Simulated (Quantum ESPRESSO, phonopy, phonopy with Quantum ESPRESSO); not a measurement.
# Calculated records

```
BP (F-43m): phonons against volume
1.0
     0.00000    2.24721    2.24721
     2.24721    0.00000    2.24721
     2.24721    2.24721    0.00000
B P
1 1
Direct
  0.00000 0.00000 0.00000
  0.25000 0.25000 0.25000
# method: DFT LDA, scalar-relativistic, plane waves, GBRV ultrasoft pseudopotentials
# program: Quantum ESPRESSO 7.5, phonopy with Quantum ESPRESSO 4.10.0 / 7.5 and phonopy 4.10.0
# settings of one run: cutoff 40 Ry, 9×9×9 k-mesh, fixed occupations, 3×3×3 supercell, supercell k mesh 3×3×3, displacement 0.02 Å
# notes: The supercell is 7.9 Å across at its narrowest and was not tested against a larger one: only its own wavevectors are exact, and acoustic branches between them, with the entropy at low temperature, can be off.
# volume expansion coefficient at 300 K: 8.37 1e-6/K
# isothermal bulk modulus at 300 K: 170.8 GPa
# C_P at 300 K: 14.61 J/mol-atom/K
# Grüneisen parameter at 300 K: 0.676
# mean mode Grüneisen parameter at 300 K: 0.662
```

Wall times in the study that this comes from, which may hold more runs than are used here (LDA, BP, cutoff 40 Ry), on shared hosts:

| program | run | atoms | k-mesh | supercell | hardware | runs | wall time |
| --- | --- | --- | --- | --- | --- | --- | --- |
| Quantum ESPRESSO's pw.x | SCF | 2 | 6×6×6 | – | 8 MPI ranks of Arm Neoverse V1 | 1 | 1.3 s |
| Quantum ESPRESSO's pw.x | cell relaxation | 2 | 6×6×6 | – | 8 MPI ranks of Arm Neoverse V1 | 1 | 3.3 s |
| Quantum ESPRESSO's pw.x | SCF | 2 | 8×8×8 | – | 8 MPI ranks of Arm Neoverse V1 | 6 | 1.6 to 2 s each |
| Quantum ESPRESSO's ph.x | phonons by linear response | 2 | 8×8×8 | – | 8 MPI ranks of Arm Neoverse V1 | 6 | 10 to 12 s each |
| Quantum ESPRESSO's pw.x | SCF | 54 in the unit cell | 3×3×3 | 3×3×3 | 4 MPI ranks of Arm Neoverse V1 | 7 | 11 to 15 min each |

Each time is that of one step. Some steps read the files of earlier runs, which need not all be listed here.

[Logs are printed without paths, hosts, clocks, repeated set-up lines and the standing remarks that a program may print on its own settings, such as how far it seeks lower states.]

[Hosts, paths, dates, database ids (printed as entryN), source tags and the programs' standing remarks are cut or masked in the printed files.]

[A step with changed settings may run another functional than the one named; its input shows which.]
